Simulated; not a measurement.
# The substitutional impurity Mg_K in KBr (Fm-3m) at charge +1, part 2 of 2

How does the lattice of KBr (Fm-3m) respond to Mg_K at charge +1, and which states lie at the filling edge? The model is a cell of 64 host atoms with 1 K taken out and 1 Mg put in.

Plane-wave PAW DFT, PBE; relaxation and single points of a defect supercell at fixed charge in a uniform background.

So far: Set-up; Relaxation, PBE.

## Step 3: Levels and charges at this geometry

Level of this step: plane-wave PAW DFT, PBE; single point of a charged defect supercell on the structure relaxed with PBE; PAW set soft_1.

This run also reports how far each state near the gap is spread.

qp1.point/input.yaml reads:

```yaml
crystal:
  checkpoint: "../qp1.relax_smeared.run"
  host: checkpoint
total_charge: 1
basis:
  ecutwfc: 420
  xc_grid: 2
hamiltonian:
  xc: pbe
  pseudopotentials: { kind: paw, paw: { folder: soft_1 } }
kpoints:
  mp_grid: { grid: [1, 1, 1] }
scf:
  occupations: { method: fermi_dirac, width: 0.01 }
  max_iter: 100
output:
  forces: true
  eigenvalues: true
  charged_corrections:
    epsilon: 2.5
    static_epsilon: 5.66
    defect_position: [0.5, 0.5, 0.5]
  eigenstates: { localisation: true }
  populations: true
  band_densities: [{ bands: [v1, v1] }, { bands: [c1, c1] }]
  write_density: true
  write_potential: true
  volumetric_format: npy
checkpoint:
  read: "../qp1.relax_smeared.run"
  write: "../qp1.point.run"
  compress: false
  write_wavefunctions: false
  write_every: 100000
```

Command:

```bash
> dft run input.yaml --threads 4 --pin off --max-ram 7536MiB --backend cpu --events-out ev --progress --plain --runs-dir out
```

Numbers of over 12 decimals in the logs are rounded to 6 here.

The program printed:

```text
[...]
crystal.checkpoint: the structure is that of <dir>, a `relax` run, at its step 7: its result, under pbe at a charge of 1 e; 64 atoms read, 0 with a starting moment; crystal.structure_sha256 for this input is
[...]
Crystal: 64 atoms, lattice volume = 2407.021 Å³
Basis set: ecut = 420 eV, 47089 PW (Γ), exchange–correlation on 180×180×180 points (8 copies of the dense FFT grid, shifted against one another)
Bands: 320, of which v1, the nominal top of the filled ones, is band 256 counted from 1 (255 counted from 0)
Symmetry: 1 space group operations
[...]
k-points: 1
[...]
SCF iter   1: F=—  HF=-138772.554904 eV  |F-HF|=—  |Δ(HF+E_count)|=         —  Δρ=7.98e-7  dr2=1.44e-8  ethr=8.91e-12  ⟨swp⟩=5.0  Hψ=788  notcnv=0
[...]
SCF iter   2: F=-138772.554904 eV  HF=-138772.554904 eV  |F-HF|=1.03e-8  |Δ(HF+E_count)|=   2.32e-8  Δρ=4.29e-7  dr2=3.39e-9  ethr=2.81e-12  ⟨swp⟩=7.0  Hψ=1633  notcnv=0
SCF 1 converged in 2 iterations: F = -138772.554904 eV  dr2 = 3.39e-9
[...]
SCF converged after 2 iterations
Free energy (F): -138772.554904 eV
[...]
Internal energy: -138772.554904 eV  (E = F + TS)
E sigma→0 (E₀):  -138772.554904 eV
Fermi energy:    2.852748 eV
[...]
--- Forces (eV/Å), atoms counted from 1 ---
  atom   1  K      0.00014770     0.00007033    -0.00001078
  atom   2  K     -0.00034193    -0.00009860     0.00002321
  [... 24 atoms left out ...]
  atom  27  K      0.00058447    -0.00019880    -0.00040376
  [... 3 atoms left out ...]
  atom  31  Br     0.00023299     0.00005507    -0.00010674
  [... 10 atoms left out ...]
  atom  42  K     -0.00003151     0.00014076    -0.00030818
  [... 3 atoms left out ...]
  atom  46  Br    -0.00032604    -0.00018725     0.00048598
  [... 6 atoms left out ...]
  atom  53  Br    -0.00016142    -0.00008735     0.00090444
  [... 3 atoms left out ...]
  atom  57  Mg     0.00184733     0.00012831    -0.00277782
  [... 1 atom left out ...]
  atom  59  K     -0.00024800     0.00011436     0.00019891
  [... 1 atom left out ...]
  atom  61  Br    -0.00006550     0.00015783     0.00036091
  atom  62  Br    -0.00026375    -0.00017094     0.00019010
  atom  63  Br    -0.00102044    -0.00006237     0.00018958
  [... 1 atom left out ...]
  max |Σ_I F_I| component: 2.19e-5 eV/Å
--- Charged-cell corrections in eV (Makov–Payne, q = +1.000 e, ε = 2.500 of the electrons, 5.660 with the ions) ---
[...]
E_corr1          = +0.609715  (monopole, q²α_M/2εL)
  F Makov-Payne    = n/a  (the rows are of the electrons' constant alone; dft place-levels tells what screens the charge)
[...]
--- Band table (eV) ---
[...]
--- Löwdin populations: 64 sites ---
  site symbol       q [e]
     0      K      8.2586
     1      K      8.2611
  [... 24 atoms left out ...]
    26      K      8.2625
  [... 3 atoms left out ...]
    30     Br      7.6611
  [... 10 atoms left out ...]
    41      K      8.2625
  [... 3 atoms left out ...]
    45     Br      7.6611
  [... 6 atoms left out ...]
    52     Br      7.6614
  [... 3 atoms left out ...]
    56     Mg      8.5571
  [... 1 atom left out ...]
    58      K      8.2626
  [... 1 atom left out ...]
    60     Br      7.6609
    61     Br      7.6611
    62     Br      7.6612
  [... 1 atom left out ...]
  spilling = 0.003286 (of n_electrons = 512.000000)
--- Band densities, each state counted as filled ---
  window                                       electrons  max residual (eV)  cut levels
  bands: [v1, v1]                               2.000000             3.5e-9           1
  bands: [c1, c1]                               2.000000             2.8e-5           0
```

Wall time 19 s (4 threads of Arm Neoverse V1, shared host); peak memory 2.3 GiB; 71 s of CPU time.

States next to the filling edge at the first k-point, on the run's own zero (eigenstates.tsv). The participation number counts the atoms that a state is spread over, of 64; bands count from 0.

```csv
spin,band,energy (eV),occupation,participation,largest share on,share
both,250,0.686,2.00,21.9,Br61,0.07
both,251,0.686,2.00,22.5,Br24,0.08
both,252,0.686,2.00,22.5,Br32,0.08
both,253,0.786,2.00,27.8,Br6,0.06
both,254,0.786,2.00,28.0,Br5,0.06
both,255,0.786,2.00,27.6,Br7,0.06
both,256,4.909,0.00,46.7,Mg57,0.07
both,257,5.945,0.00,14.1,Mg57,0.23
both,258,6.335,0.00,28.9,K25,0.10
both,259,6.336,0.00,28.9,K49,0.12
both,260,6.507,0.00,36.8,Br8,0.06
```

Under PBE at the zone centre alone, the highest filled state is spread over 28 of 64 atoms, and the lowest empty one, 4.12 eV above it, is spread over 47 of 64 atoms.

Löwdin populations of the atoms near the centre, and their excess over far atoms of the same element, which can also hold differences between inequivalent host sites (the log counts sites from 0):

```csv
atom,distance from the centre (Å),electrons,excess
Mg57,0.00,8.557,-
Br61,2.78,7.661,-0.022
Br46,2.79,7.661,-0.022
Br31,2.79,7.661,-0.022
Br62,2.79,7.661,-0.022
Br63,2.79,7.661,-0.021
Br53,2.80,7.661,-0.021
K27,4.72,8.263,0.003
```

Smooth density of the highest filled band in the ac plane at fractional y = 0.500, through the centre, with atoms of K and Br and Mg within 0.45 Å of it.

Values in units of 1e-3 Å⁻³, 13 rows by 16 columns, each cell a mean:
```
0.0 0.0 0.6 2.8 2.7 1.5 0.1 0.0 0.0 0.1 0.9 2.8 2.8 1.1 0.1 0.0
0.3 0.1 0.1 0.3 0.4 0.2 0.0 0.0 0.0 0.0 0.1 0.4 0.4 0.1 0.0 0.3
2.9 1.0 0.1 0.0 0.0 0.0 0.2 0.7 0.8 0.3 0.0 0.0 0.1 0.0 0.6 2.7
2.3 1.5 0.1 0.0 0.0 0.0 0.8 2.4 1.8 1.4 0.1 0.0 0.0 0.1 0.9 2.9
1.2 0.3 0.0 0.0 0.1 0.1 0.3 1.7 1.8 0.6 0.1 0.1 0.1 0.0 0.2 1.0
0.0 0.0 0.0 0.5 2.0 1.5 0.2 0.1 0.1 0.1 1.0 2.2 0.9 0.1 0.0 0.0
0.1 0.0 0.1 1.1 1.5 2.2 0.5 0.0 0.0 0.3 2.0 1.3 1.6 0.2 0.0 0.0
0.1 0.0 0.0 0.4 1.6 1.0 0.1 0.2 0.2 0.1 0.7 1.6 0.6 0.1 0.0 0.1
1.9 0.5 0.0 0.0 0.1 0.1 0.5 2.0 1.9 0.8 0.1 0.1 0.0 0.0 0.3 1.6
2.0 1.6 0.1 0.0 0.1 0.0 0.7 2.1 1.7 1.2 0.1 0.0 0.1 0.1 0.9 2.8
2.6 0.7 0.0 0.0 0.0 0.0 0.1 0.4 0.5 0.1 0.0 0.0 0.0 0.0 0.4 2.2
0.2 0.0 0.1 0.6 0.8 0.3 0.0 0.0 0.0 0.0 0.2 0.7 0.7 0.2 0.0 0.1
0.0 0.0 0.7 3.1 2.2 1.8 0.1 0.0 0.0 0.1 1.1 2.9 2.7 1.3 0.1 0.0
```
Columns run along a (13.4 Å), rows up along c (13.4 Å). Atoms in or near the plane, at fractional coordinates: K at (0.00, 0.00), K at (0.25, 0.25), Br at (0.00, 0.25), Br at (0.25, 0.00), K at (0.00, 0.50), K at (0.25, 0.75), Br at (0.00, 0.75), Br at (0.29, 0.50), K at (0.50, 0.00), K at (0.75, 0.25), Br at (0.50, 0.29), Br at (0.75, 0.00), Mg at (0.50, 0.50), K at (0.75, 0.75) and more.

Smooth density of the lowest empty band in the ac plane at fractional y = 0.500, through the centre, with atoms of K and Br and Mg within 0.45 Å of it.

Values in units of 1e-2 Å⁻³, 13 rows by 16 columns, each cell a mean:
```
0.1 0.1 0.1 0.0 0.1 0.0 0.1 0.1 0.2 0.1 0.0 0.1 0.1 0.0 0.1 0.1
0.1 0.1 0.1 0.1 0.1 0.1 0.2 0.4 0.4 0.3 0.2 0.1 0.0 0.1 0.1 0.1
0.1 0.0 0.1 0.1 0.1 0.1 0.2 0.2 0.2 0.2 0.2 0.1 0.1 0.1 0.0 0.0
0.2 0.0 0.1 0.1 0.1 0.0 0.0 0.2 0.2 0.1 0.0 0.1 0.1 0.1 0.0 0.2
0.0 0.1 0.2 0.1 0.0 0.0 0.0 0.3 0.3 0.1 0.0 0.0 0.1 0.2 0.1 0.0
0.1 0.2 0.3 0.2 0.1 0.2 0.3 0.8 0.8 0.5 0.1 0.2 0.1 0.3 0.3 0.1
0.3 0.3 0.4 0.2 0.2 0.5 0.5 1.0 1.1 0.8 0.3 0.3 0.1 0.4 0.3 0.2
0.1 0.2 0.3 0.2 0.1 0.1 0.3 0.7 0.7 0.4 0.1 0.1 0.1 0.3 0.3 0.1
0.1 0.1 0.2 0.1 0.0 0.0 0.0 0.3 0.4 0.1 0.0 0.0 0.1 0.2 0.1 0.1
0.2 0.0 0.1 0.1 0.1 0.0 0.0 0.1 0.1 0.1 0.1 0.1 0.1 0.1 0.0 0.2
0.0 0.0 0.1 0.1 0.1 0.2 0.2 0.3 0.3 0.2 0.2 0.1 0.1 0.1 0.1 0.0
0.1 0.1 0.1 0.0 0.0 0.1 0.2 0.3 0.3 0.3 0.1 0.1 0.0 0.1 0.1 0.1
0.1 0.1 0.1 0.1 0.2 0.1 0.1 0.2 0.2 0.1 0.0 0.2 0.1 0.0 0.1 0.1
```
Columns run along a (13.4 Å), rows up along c (13.4 Å). Atoms in or near the plane, at fractional coordinates: K at (0.00, 0.00), K at (0.25, 0.25), Br at (0.00, 0.25), Br at (0.25, 0.00), K at (0.00, 0.50), K at (0.25, 0.75), Br at (0.00, 0.75), Br at (0.29, 0.50), K at (0.50, 0.00), K at (0.75, 0.25), Br at (0.50, 0.29), Br at (0.75, 0.00), Mg at (0.50, 0.50), K at (0.75, 0.75) and more.

Valence density in the ac plane at fractional y = 0.500, through the centre, with atoms of K and Br and Mg within 0.45 Å of it. It is the smooth field of the valence electrons, not physical close to the nuclei.

Ten steps, logarithmic in the rise over the least value, from '0' (0 e/Å³) to '9' (20 e/Å³), each cell a mean:
```
65310013433331002466531012333332100246
32100001233210000123210001233321000013
00000000011000000000000000001100000000
11000000011000000000000000001000000011
33210001344310000111100000234421000123
23321013566520001333321001466652001243
23320013566420013431332101356642001233
33210001233200012333332000123320000123
11000000000000001233321000000000000001
10000000011111000111100001111000000001
43200000133332100134200123333210000134
66410001243133211499721134213320000256
65310001233333210378610133334310000246
32100000123322100011100012332110000013
00000000001100000112110000110000000000
21100000011000001333321000001100000011
33210002344310013431332000234431001233
03321013666520012333332001466652001342
33320013566420001233221001356642001233
32100001233100000001000000123310000122
00000000000000000000000000000000000000
10000000111100000011000000111110000000
43200012333321001344420001233331000124
66410013422431002566641012331332100256
```
Columns run along a (13.4 Å), rows up along c (13.4 Å). Atoms in or near the plane, at fractional coordinates: K at (0.00, 0.00), K at (0.25, 0.25), Br at (0.00, 0.25), Br at (0.25, 0.00), K at (0.00, 0.50), K at (0.25, 0.75), Br at (0.00, 0.75), Br at (0.29, 0.50), K at (0.50, 0.00), K at (0.75, 0.25), Br at (0.50, 0.29), Br at (0.75, 0.00), Mg at (0.50, 0.50), K at (0.75, 0.75) and more.

From the caveats of place-levels on the PBE run of this state at the zone centre alone, each cut to its opening words:

- charge +1: it parts from the run at its places by a charge that spreads by about 4.1 Å along one vector (2.3 Å or more is wide), by its potential at epsilon 2.5, taken [...]
- charge +1: its only k-point is the zone centre, where a defect's energies can be off by tenths of an eV or more

## Step 4: Summary of results

| Property | Result |
| --- | --- |
| charge | +1 |
| total moment | none, the run has no spin polarisation |
| energy gained in the first finished relaxation of this state as set up | 2.05 eV, from the randomly displaced start |
| largest displacement from the ideal sites | 0.56 Å |
| neighbours of Mg57 | Br 2.78, Br 2.79, Br 2.79, Br 2.79, Br 2.79, Br 2.80 Å |
| move of Mg57 off its site | 0.00 Å |
| highest filled state at the first k-point | spread over 28 of 64 atoms |
| lowest empty state at the first k-point | 4.12 eV above it, spread over 47 of 64 atoms |

What this shows: At charge +1 the cell relaxes by 2.05 eV from its start (a figure that depends in part on that start) in its first finished relaxation; after the last one (PBE) atoms stand up to 0.56 Å from the ideal sites; at the first k-point the highest filled state is spread over 28 of 64 atoms and the lowest empty one lies 4.12 eV above it. place-levels (PBE) holds charge +1 at 0 μB. The energy fell by 2.048 eV from the randomly displaced start; against the sites as typed, Br61 ends farthest off, by 0.56 Å, once the mean shift is taken out. Against a neutral run at the same places, place-levels reads the difference in charge as wide (4.12 Å where it is widest against the cell, wide from 2.32 Å); the carrier so read can be that of either run. Limits: sampling at the zone centre alone can move energies of charged and open-shell states by tenths of an eV or more in cells of this size; PBE makes the gap too small and tends to spread out bound carriers.

[Logs are printed without paths, hosts, clocks, repeated set-up lines and the standing remarks that a program may print on its own settings, such as how far it seeks lower states.]

[Hosts, paths, dates, database ids (printed as entryN), source tags and the programs' standing remarks are cut or masked in the printed files.]

[A defect's name tells the site on which it was built; relaxed atoms can leave that site.]

[For some hosts the program warned that the k-mesh of the response run may be too coarse for force constants and the static dielectric constant; such warnings are not shown here.]
